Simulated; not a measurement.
## ScF3 (Pm-3m):H_i (+1), local modes and isotope shifts

Aim: the vibrational modes that H_i brings to ScF3 (Pm-3m) at charge +1. Model: a cell of 108 host atoms with 1 H put in, relaxed beforehand.

Main program and level: unnamed code; plane-wave PAW DFT, LDA; finite-displacement force constants among the atoms nearest to a defect, the others at rest.

## 1. Set-up

The cell holds 109 atoms: 27 Sc, 81 F and 1 H. Its edges and angles: a = 11.919 Å, b = 11.919 Å, c = 11.919 Å, α = 90.0°, β = 90.0°, γ = 90.0°. It derives from ScF3 (space group Pm-3m). Nearest the centre at fractional (0.334, 0.666, 0.417): F55 at 1.00 Å, Sc65 at 1.18 Å, H109 at 1.45 Å, F62 at 2.01 Å, F20 at 2.18 Å, F32 at 2.18 Å, F26 at 2.21 Å, Sc69 at 3.01 Å. The cell carries charge +1.

The cell's shortest repeat is 11.9 Å.

## 2. Vibrational modes, charge +1

Displacing only the atoms next to the defect is far cheaper than the whole cell and serves for modes that stay there; each atom costs up to six self-consistent solves.

The 6 atoms nearest to the defect's light atom are displaced in turn, the others stay at rest.

File phon.qp1/input.yaml:

```yaml
crystal:
  lattice:
    - [8.42821428, 4.86603183, 6.88161697]
    - [-8.42821428, 4.86603183, 6.88161697]
    - [0.0, -9.73206352, 6.88161707]
  atoms:
    - { symbol: Sc, position: [-0.00109750528, -0.00010946026, -0.00040100147] }
    - { symbol: F, position: [0.16524426924, -0.00430891164, 0.33259053156] }
[... 11 atom lines left out ...]
    - { symbol: F, position: [0.16522614648, 0.3370989994, 0.33265744497] }
    - { symbol: F, position: [0.00665901886, 0.66641030297, 0.16801862544] }
[... 3 atom lines left out ...]
    - { symbol: F, position: [-0.01268425063, 0.66640474189, 0.4991488259] }
    - { symbol: F, position: [0.33281664732, 0.50382431524, 0.33317131373] }
[... 3 atom lines left out ...]
    - { symbol: F, position: [0.33370966574, 0.5014128327, 0.66063676287] }
[... 1 atom line left out ...]
    - { symbol: F, position: [0.16187016175, 0.66654263221, 0.34657164024] }
[... 2 atom lines left out ...]
    - { symbol: Sc, position: [-0.00612354846, 0.66644941109, 0.33348922839] }
    - { symbol: F, position: [0.16986018145, 0.66640232312, 0.64372760929] }
[... 1 atom line left out ...]
    - { symbol: F, position: [0.33296876629, 0.82909285385, 0.33358325158] }
    - { symbol: Sc, position: [0.00187175764, 0.66641464262, 0.6659679434] }
[... 2 atom lines left out ...]
    - { symbol: F, position: [0.33373780591, 0.8314124895, 0.66037860948] }
[... 1 atom line left out ...]
    - { symbol: F, position: [0.49748873658, -0.00159656538, 0.3328721011] }
    - { symbol: F, position: [0.33178113984, 0.33728065709, 0.16605091162] }
[... 1 atom line left out ...]
    - { symbol: Sc, position: [0.33130631198, 0.00030619201, 0.33210594392] }
[... 1 atom line left out ...]
    - { symbol: F, position: [0.3323605361, 0.33547443633, 0.49829502597] }
[... 6 atom lines left out ...]
    - { symbol: F, position: [0.49747087915, 0.33454236005, 0.33295655059] }
    - { symbol: F, position: [0.34658049215, 0.6666152983, 0.16268743252] }
[... 1 atom line left out ...]
    - { symbol: Sc, position: [0.33128436966, 0.33261861066, 0.33211066184] }
[... 1 atom line left out ...]
    - { symbol: F, position: [0.36395142913, 0.66605002931, 0.49527531234] }
    - { symbol: F, position: [0.65906989307, 0.50144479533, 0.3343094253] }
[... 2 atom lines left out ...]
    - { symbol: F, position: [0.32029442618, 0.66645226166, 0.83041734138] }
[... 2 atom lines left out ...]
    - { symbol: F, position: [0.49441587154, 0.6664307464, 0.36540893662] }
    - { symbol: F, position: [0.3317761473, 0.99547066559, 0.16604806891] }
[... 1 atom line left out ...]
    - { symbol: Sc, position: [0.31839167484, 0.66648565779, 0.31909444914] }
    - { symbol: F, position: [0.50027826129, 0.66644132242, 0.66774270207] }
    - { symbol: F, position: [0.33237296257, 0.99763710679, 0.49828712542] }
    - { symbol: F, position: [0.65897405613, 0.83144480552, 0.33434545164] }
    - { symbol: Sc, position: [0.33356822724, 0.66641116761, 0.66941171439] }
[... 17 atom lines left out ...]
    - { symbol: F, position: [0.64346431158, 0.66645629377, 0.17046034517] }
[... 3 atom lines left out ...]
    - { symbol: F, position: [0.66706945201, 0.6663472636, 0.50102433706] }
    - { symbol: F, position: [0.99826853025, 0.5008293295, 0.33305500351] }
[... 8 atom lines left out ...]
    - { symbol: Sc, position: [0.66841246953, 0.66645692185, 0.33432669076] }
[... 2 atom lines left out ...]
    - { symbol: F, position: [0.99821314945, 0.83206065953, 0.33304684899] }
[... 4 atom lines left out ...]
    - { symbol: H, position: [0.45005846613, 0.66620211116, 0.45128620789] }
  host:
    repeats: [3, 3, 3]
    atoms:
      - { symbol: Sc, position: [0.0, 0.0, 0.0] }
      - { symbol: F, position: [0.5, 3.51e-06, 0.99999649] }
      - { symbol: F, position: [3.51e-06, 0.99999649, 0.5] }
      - { symbol: F, position: [0.99999649, 0.5, 3.51e-06] }
total_charge: 1
basis:
  ecutwfc: 420
  xc_grid: 2
hamiltonian:
  xc: lda
kpoints:
  mp_grid: { grid: [1, 1, 1] }
scf:
  occupations: { method: fermi_dirac, width: 0.01 }
  max_iter: 100
output: {}
checkpoint:
  read: "../qp1.relax_smeared.run"
  write: "../phon.qp1.run"
  compress: false
  write_wavefunctions: false
  write_every: 100000
phonons:
  supercell: [1, 1, 1]
  displaced_sites: [54, 61, 64, 65, 90, 108]
```

Started as:

```bash
> dft run input.yaml --threads 4 --pin off --max-ram 7536MiB --backend cpu --events-out ev --progress --plain --runs-dir out
```

Numbers of over 12 decimals in the logs are rounded to 6 here.

What it wrote:

```text
[... repeated set-up lines and file paths are left out, and long positions are rounded to six places ...]
Engine: dft, aarch64-unknown-linux-gnu
Pseudopotentials: kind: paw
Pseudopotential: Sc, paw, valence charge 11, recommended cutoff 420 eV (normal), Sc.paw
Pseudopotential: F, paw, valence charge 7, recommended cutoff 420 eV (normal), F.paw
Pseudopotential: H, paw, valence charge 1, recommended cutoff 420 eV (normal), H.paw
Functional definition: SPW92
  exchange = slater_x
  correlation = pw_c
Crystal: 109 atoms, lattice volume = 1693.372 Å³
Basis set: ecut = 420 eV, 33059 PW (Γ), exchange–correlation on 160×160×160 points (8 copies of the dense FFT grid, shifted against one another)
Bands: 541, of which v1, the nominal top of the filled ones, is band 432 counted from 1 (431 counted from 0)
Symmetry: 1 space group operations
k-points: 1
Non-local potential: Sc, projectors of the file, l = 0: 3, l = 1: 2, l = 2: 3, l = 3: 1
Non-local potential: F, projectors of the file, l = 0: 2, l = 1: 2, l = 2: 1
Non-local potential: H, projectors of the file, l = 0: 2, l = 1: 1
PAW form: soft (Blöchl's): semilocal exchange-correlation on the pseudo side does not see the compensation charge
PAW frozen core: Sc, regenerated for the run's functional, and the local potential with it (the file was generated under x = pbe(κ = 0.804, μ = 0.219515), c = pbe(β = 0.066725))
PAW frozen core: F, regenerated for the run's functional, and the local potential with it (the file was generated under x = pbe(κ = 0.804, μ = 0.219515), c = pbe(β = 0.066725))
PAW one-centre angular grid: Sc, 590 points (default); XC on 64 Gauss nodes
PAW one-centre angular grid: F, 110 points (default); XC on 64 Gauss nodes
PAW one-centre angular grid: H, 110 points (default); XC on 64 Gauss nodes
Initial density: read from a saved state, or passed on in memory by an earlier SCF of this step, an earlier step, the calling program or the single point that the run made first
Stability of the state it starts from, as read at its close in the unpolarized treatment: not read negative (Ritz values of 1 − χ₀K, real part plus size of imaginary part, from 1.0 to 1.3, by its mixing steps under no symmetry)
Initial wavefunctions: those read from a saved state, or passed on in memory by an earlier step or the calling program
Functional: x = slater, c = lda
iter 1 solved again at ethr=4.17e-12 eV; its pass at ethr=3.10e-3 eV (dr2=3.61e-8 eV) is discarded
SCF iter   1: F=—  HF=-120918.722724 eV  |F-HF|=—  |Δ(HF+E_count)|=         —  Δρ=1.81e-6  dr2=3.67e-8  ethr=4.17e-12  ⟨swp⟩=4.0  Hψ=1951  notcnv=0
preconditioner: auto → Resta (q_TF=auto, 2.439 Å⁻¹)  ε∞=3.2  [insulator: Δε(μ)=6.209 eV  Ē_g=17.203 eV  σ=0.010 eV  W_gap=1.00  n_scr=436 (ndim 8)  ℏωp=25.7 eV  f_vac=0.282  D(μ)=0.00/eV (n_scr^D=0)  ε∞_Penn≈3.2]
SCF iter   2: F=—  HF=-120918.722724 eV  |F-HF|=—  |Δ(HF+E_count)|=   1.37e-9  Δρ=7.48e-7  dr2=8.99e-9  ethr=4.17e-12  ⟨swp⟩=3.0  Hψ=902  notcnv=0
SCF iter   3: F=—  HF=-120918.722724 eV  |F-HF|=—  |Δ(HF+E_count)|=   1.85e-9  Δρ=3.93e-7  dr2=3.46e-9  ethr=1.04e-12  ⟨swp⟩=2.0  Hψ=811  notcnv=0
SCF iter   4: F=—  HF=-120918.722724 eV  |F-HF|=—  |Δ(HF+E_count)|=   2.04e-9  Δρ=1.20e-7  dr2=1.87e-10  ethr=1.00e-12  ⟨swp⟩=2.0  Hψ=673  notcnv=0
SCF iter   5: F=—  HF=-120918.722724 eV  |F-HF|=—  |Δ(HF+E_count)|=  1.31e-10  Δρ=8.35e-8  dr2=7.44e-11  ethr=1.00e-12  ⟨swp⟩=5.0  Hψ=1801  notcnv=0
SCF iter   6: F=-120918.722724 eV  HF=-120918.722724 eV  |F-HF|=2.91e-11  |Δ(HF+E_count)|=  8.73e-11  Δρ=1.19e-8  dr2=2.88e-12  ethr=1.00e-12  ⟨swp⟩=4.0  Hψ=1578  notcnv=0
SCF 1 converged in 6 iterations: F = -120918.722724 eV  dr2 = 2.88e-12
[...]
SCF 2 converged in 10 iterations: F = -120918.722648 eV  dr2 = 5.40e-13
[...]
SCF 3 converged in 4 iterations: F = -120918.722657 eV  dr2 = 1.76e-12
[...]
SCF 9 converged in 4 iterations: F = -120918.722695 eV  dr2 = 1.02e-12
[...]
SCF 10 converged in 9 iterations: F = -120918.722675 eV  dr2 = 3.46e-12
[...]
SCF 11 converged in 4 iterations: F = -120918.722661 eV  dr2 = 2.17e-12
[...]
SCF 12 converged in 8 iterations: F = -120918.722717 eV  dr2 = 3.73e-12
[...]
SCF 13 converged in 4 iterations: F = -120918.722691 eV  dr2 = 1.30e-12
[...]
SCF 14 converged in 9 iterations: F = -120918.722711 eV  dr2 = 1.90e-12
[...]
SCF 33 converged in 4 iterations: F = -120918.722718 eV  dr2 = 4.66e-13
[...]
SCF 34 converged in 9 iterations: F = -120918.722685 eV  dr2 = 1.99e-12
[...]
SCF 35 converged in 4 iterations: F = -120918.722687 eV  dr2 = 2.73e-12
[...]
SCF 36 converged in 9 iterations: F = -120918.722706 eV  dr2 = 2.17e-12
[...]
SCF 37 converged in 4 iterations: F = -120918.722696 eV  dr2 = 1.22e-12
SCF converged after 6 iterations
Free energy (F): -120918.722724 eV
Harris-Foulkes:  -120918.722724 eV  (|F-HF|=2.91e-11)
Internal energy: -120918.722724 eV  (E = F + TS)
E sigma→0 (E₀):  -120918.722724 eV
Fermi energy:    2.713722 eV
--- Per-component energies (eV) ---
  E_band       = -10523.679380
  E_kinetic    = 23720.536142
  E_local      = -90284.395414  (includes V_loc(G=0)·N_el)
  E_nonlocal   = 8307.139663
  E_hartree    = 33964.021476
  E_xc         = -9126.562090
  E_vxc        = -11681.698477  (∫ρ·V_xc dr)
  E_paw        = -39713.933153  (= ΣΔE_a)
  E_vpaw       = -8513.467933  (= ΣTr[D̂ρ^β])
  E_aug_tail   = 0.163689  (compensation charges beyond the density's cutoff)
  E_ewald      = -47803.099339
  E_core_change = 17.406304  (= ΣΔE_core)
  E_smearing   = -0.000000  (= −TS)
  E_closure    = -0.000000  (closes the sum)
  E_deformation_potential = 10.950505  (in the stress; not in F)
  Σ components = -120918.722724   (vs F -120918.722724, Δ=0.00e0)
--- Forces (eV/Å), atoms counted from 1 ---
  atom   1  Sc    -0.00028363     0.00029312    -0.00014973
  atom   2  F      0.00061510    -0.00043353    -0.00023041
  [... 17 atoms left out ...]
  atom  20  F     -0.00061499    -0.00180611     0.00146131
  [... 5 atoms left out ...]
  atom  26  F      0.00245319     0.00054873     0.00211819
  [... 3 atoms left out ...]
  atom  30  F     -0.00349061    -0.00313669    -0.00120597
  [... 1 atom left out ...]
  atom  32  F     -0.00032300    -0.00178346    -0.00091357
  [... 18 atoms left out ...]
  atom  51  F      0.00050303     0.00101231     0.00037692
  [... 3 atoms left out ...]
  atom  55  F      0.00224514     0.00272399     0.00534159
  [... 6 atoms left out ...]
  atom  62  F     -0.00107922     0.00016214    -0.00364218
  [... 2 atoms left out ...]
  atom  65  Sc    -0.00188484     0.00268542    -0.00473944
  [... 3 atoms left out ...]
  atom  69  Sc    -0.00338340    -0.00111428    -0.00153313
  [... 39 atoms left out ...]
  atom 109  H      0.00198607    -0.00154476     0.00300882
  max |Σ_I F_I| component: 1.54e-7 eV/Å
--- Band table (eV) ---
  k-point 0: bands = ["-46.3366", "-45.8541", "-45.8502", "-45.6570", [... 533 left out ...] "8.5620", "8.6062", "8.6111", "8.8433"]
--- Phonons: 36 displaced members + reference (amplitude 0.0025 Å, Σ member SCF iterations 231) ---
  symmetry images taken by strict's conditions (phonons.symmetry_images: auto; settled by no image being taken that strict refuses)
  force constants formed among 6 of 109 sites (F 54, F 61, Sc 64, F 65, F 90, H 108); the other 103 at rest. The modes move the named sites alone.
  the frequencies, the zero-point energy and the sums are of the block with the acoustic sum rule laid on its rows. Row sums over every site: 1.5e-4 eV/Å² at the most
  transpose residual: 1.7e-4 eV/Å²
  largest component of a force at the reference: 5.3e-3 eV/Å on a named site, 4.2e-3 eV/Å on a site at rest
  frequencies among the named sites at Γ of the cell (cm⁻¹): 100.12 124.95 137.91 165.39 175.78 177.32 179.61 257.26 356.66 357.70 367.49 391.85 477.36 521.16 673.15 961.71 1392.34 1595.25
  unstable modes among the named sites: 0
  frequencies as built, with no sum rule (cm⁻¹): 100.12 124.95 137.91 165.39 175.78 177.32 179.61 257.26 356.66 357.70 367.49 391.85 477.36 521.16 673.15 961.70 1392.34 1595.24
  zero-point energy: 0.521540 eV/cell   skipped modes (ω ≤ 0): 0
  not written: the harmonic force-constant file, the file of eigenvectors (these modes' are written with the force constants), the density of states and the dispersion, which are of every site
```

The job ended after 14 min (4 threads of Arm Neoverse V1, shared host; peak memory 2.6 GiB; 55 min of CPU time).

Frequencies (cm⁻¹): 100, 125, 138, 165, 176, 177, 180, 257, 357, 358, 367, 392, 477, 521, 673, 962, 1392, 1595.

The highest modes, neighbours within 0.3 cm⁻¹ together, with the atoms that hold the largest share of the mass-weighted motion:

| mode (cm⁻¹) | modes | mostly on | share |
| --- | --- | --- | --- |
| 1595 | 1 | H109 | 0.97 |
| 1392 | 1 | H109 | 0.96 |
| 962 | 1 | H109 | 0.95 |
| 673 | 1 | 2 F atoms | 0.99 |
| 521 | 1 | 2 F atoms | 0.99 |
| 477 | 1 | 2 F atoms | 0.96 |
| 392 | 1 | Sc65 | 0.66 |
| 367 | 1 | Sc65 | 1.00 |
| 358 | 1 | Sc65 and 2 F | 0.96 |
| 357 | 1 | Sc65 | 0.61 |
| 257 | 1 | 2 F atoms | 0.59 |
| 180 | 1 | 4 F atoms | 0.99 |

Displacements in the mode at 1595 cm⁻¹, the longest set to 1:

| atom | x | y | z |
| --- | --- | --- | --- |
| H109 | 0.50 | -0.30 | 0.82 |
| F62 | 0.00 | 0.02 | -0.02 |
| F55 | -0.02 | -0.01 | -0.02 |

The same force constants with one atom's mass changed (harmonic; one of equivalent atoms and modes; a selection: the three modes with most weight on each atom were tried, and rows pass where the shift fits the atom's share). 0.113 u is the muon, whose zero-point motion makes the harmonic value poor.

| atom | mass (u) | new mass (u) | mode (cm⁻¹) | with the new mass (cm⁻¹) | old over new |
| --- | --- | --- | --- | --- | --- |
| H109 | 1.008 | 0.113 | 1595 | 4687 | 0.340 |
| H109 | 1.008 | 0.113 | 1392 | 4086 | 0.341 |
| H109 | 1.008 | 0.113 | 962 | 2808 | 0.342 |
| H109 | 1.008 | 2.014 | 1595 | 1150 | 1.387 |
| H109 | 1.008 | 2.014 | 1392 | 1004 | 1.387 |
| H109 | 1.008 | 2.014 | 962 | 696 | 1.381 |
| H109 | 1.008 | 3.016 | 1595 | 961 | 1.660 |
| H109 | 1.008 | 3.016 | 1392 | 837 | 1.663 |
| H109 | 1.008 | 3.016 | 962 | 583 | 1.650 |

## 3. Summary of results

```yaml
atoms_displaced: 6
highest_modes: 1595, 1392, 962, 673 cm⁻¹
highest_mode_lies_on: H109, share 0.97
```

What this shows: The highest mode among the displaced atoms lies at 1595 cm⁻¹, with a share of 0.97 on H109. More than 3 % above the host's highest zone-centre mode (690 cm⁻¹, from a linear-response run of the host's unit cell, which may be at another functional or a lower cutoff, so it is good to some per cent) lie 1595 cm⁻¹ (H109), 1392 cm⁻¹ (H109), 962 cm⁻¹ (H109). A mode above the host's spectrum can't spread into the crystal, and holding atoms can only lower the highest mode, so that one is local unless the host has higher modes off the zone centre. In the relaxed cell the nearest neighbours of H109 are F62 at 1.15 Å, F55 at 1.15 Å and Sc65 at 2.22 Å. Deuterium moves the 1595 cm⁻¹ mode to 1150 cm⁻¹, a ratio of 1.387 against √2 = 1.414 for a hydrogen on a fixed wall. These values are harmonic: anharmonicity lowers a free stretch of hydrogen by some per cent, and for hydrogen in a short hydrogen bond or a bridge it is much larger. Limits: harmonic modes at zero temperature, the far atoms held, one cell of 109 atoms sampled at the zone centre, and LDA's own bond lengths, which move frequencies by a few per cent.

[Logs are printed without paths, hosts, clocks, repeated set-up lines and the standing remarks that a program may print on its own settings, such as how far it seeks lower states.]

[Hosts, paths, dates, database ids (printed as entryN), source tags and the programs' standing remarks are cut or masked in the printed files.]

[For some hosts the program warned that the k-mesh of the response run may be too coarse for force constants and the static dielectric constant; such warnings are not shown here.]
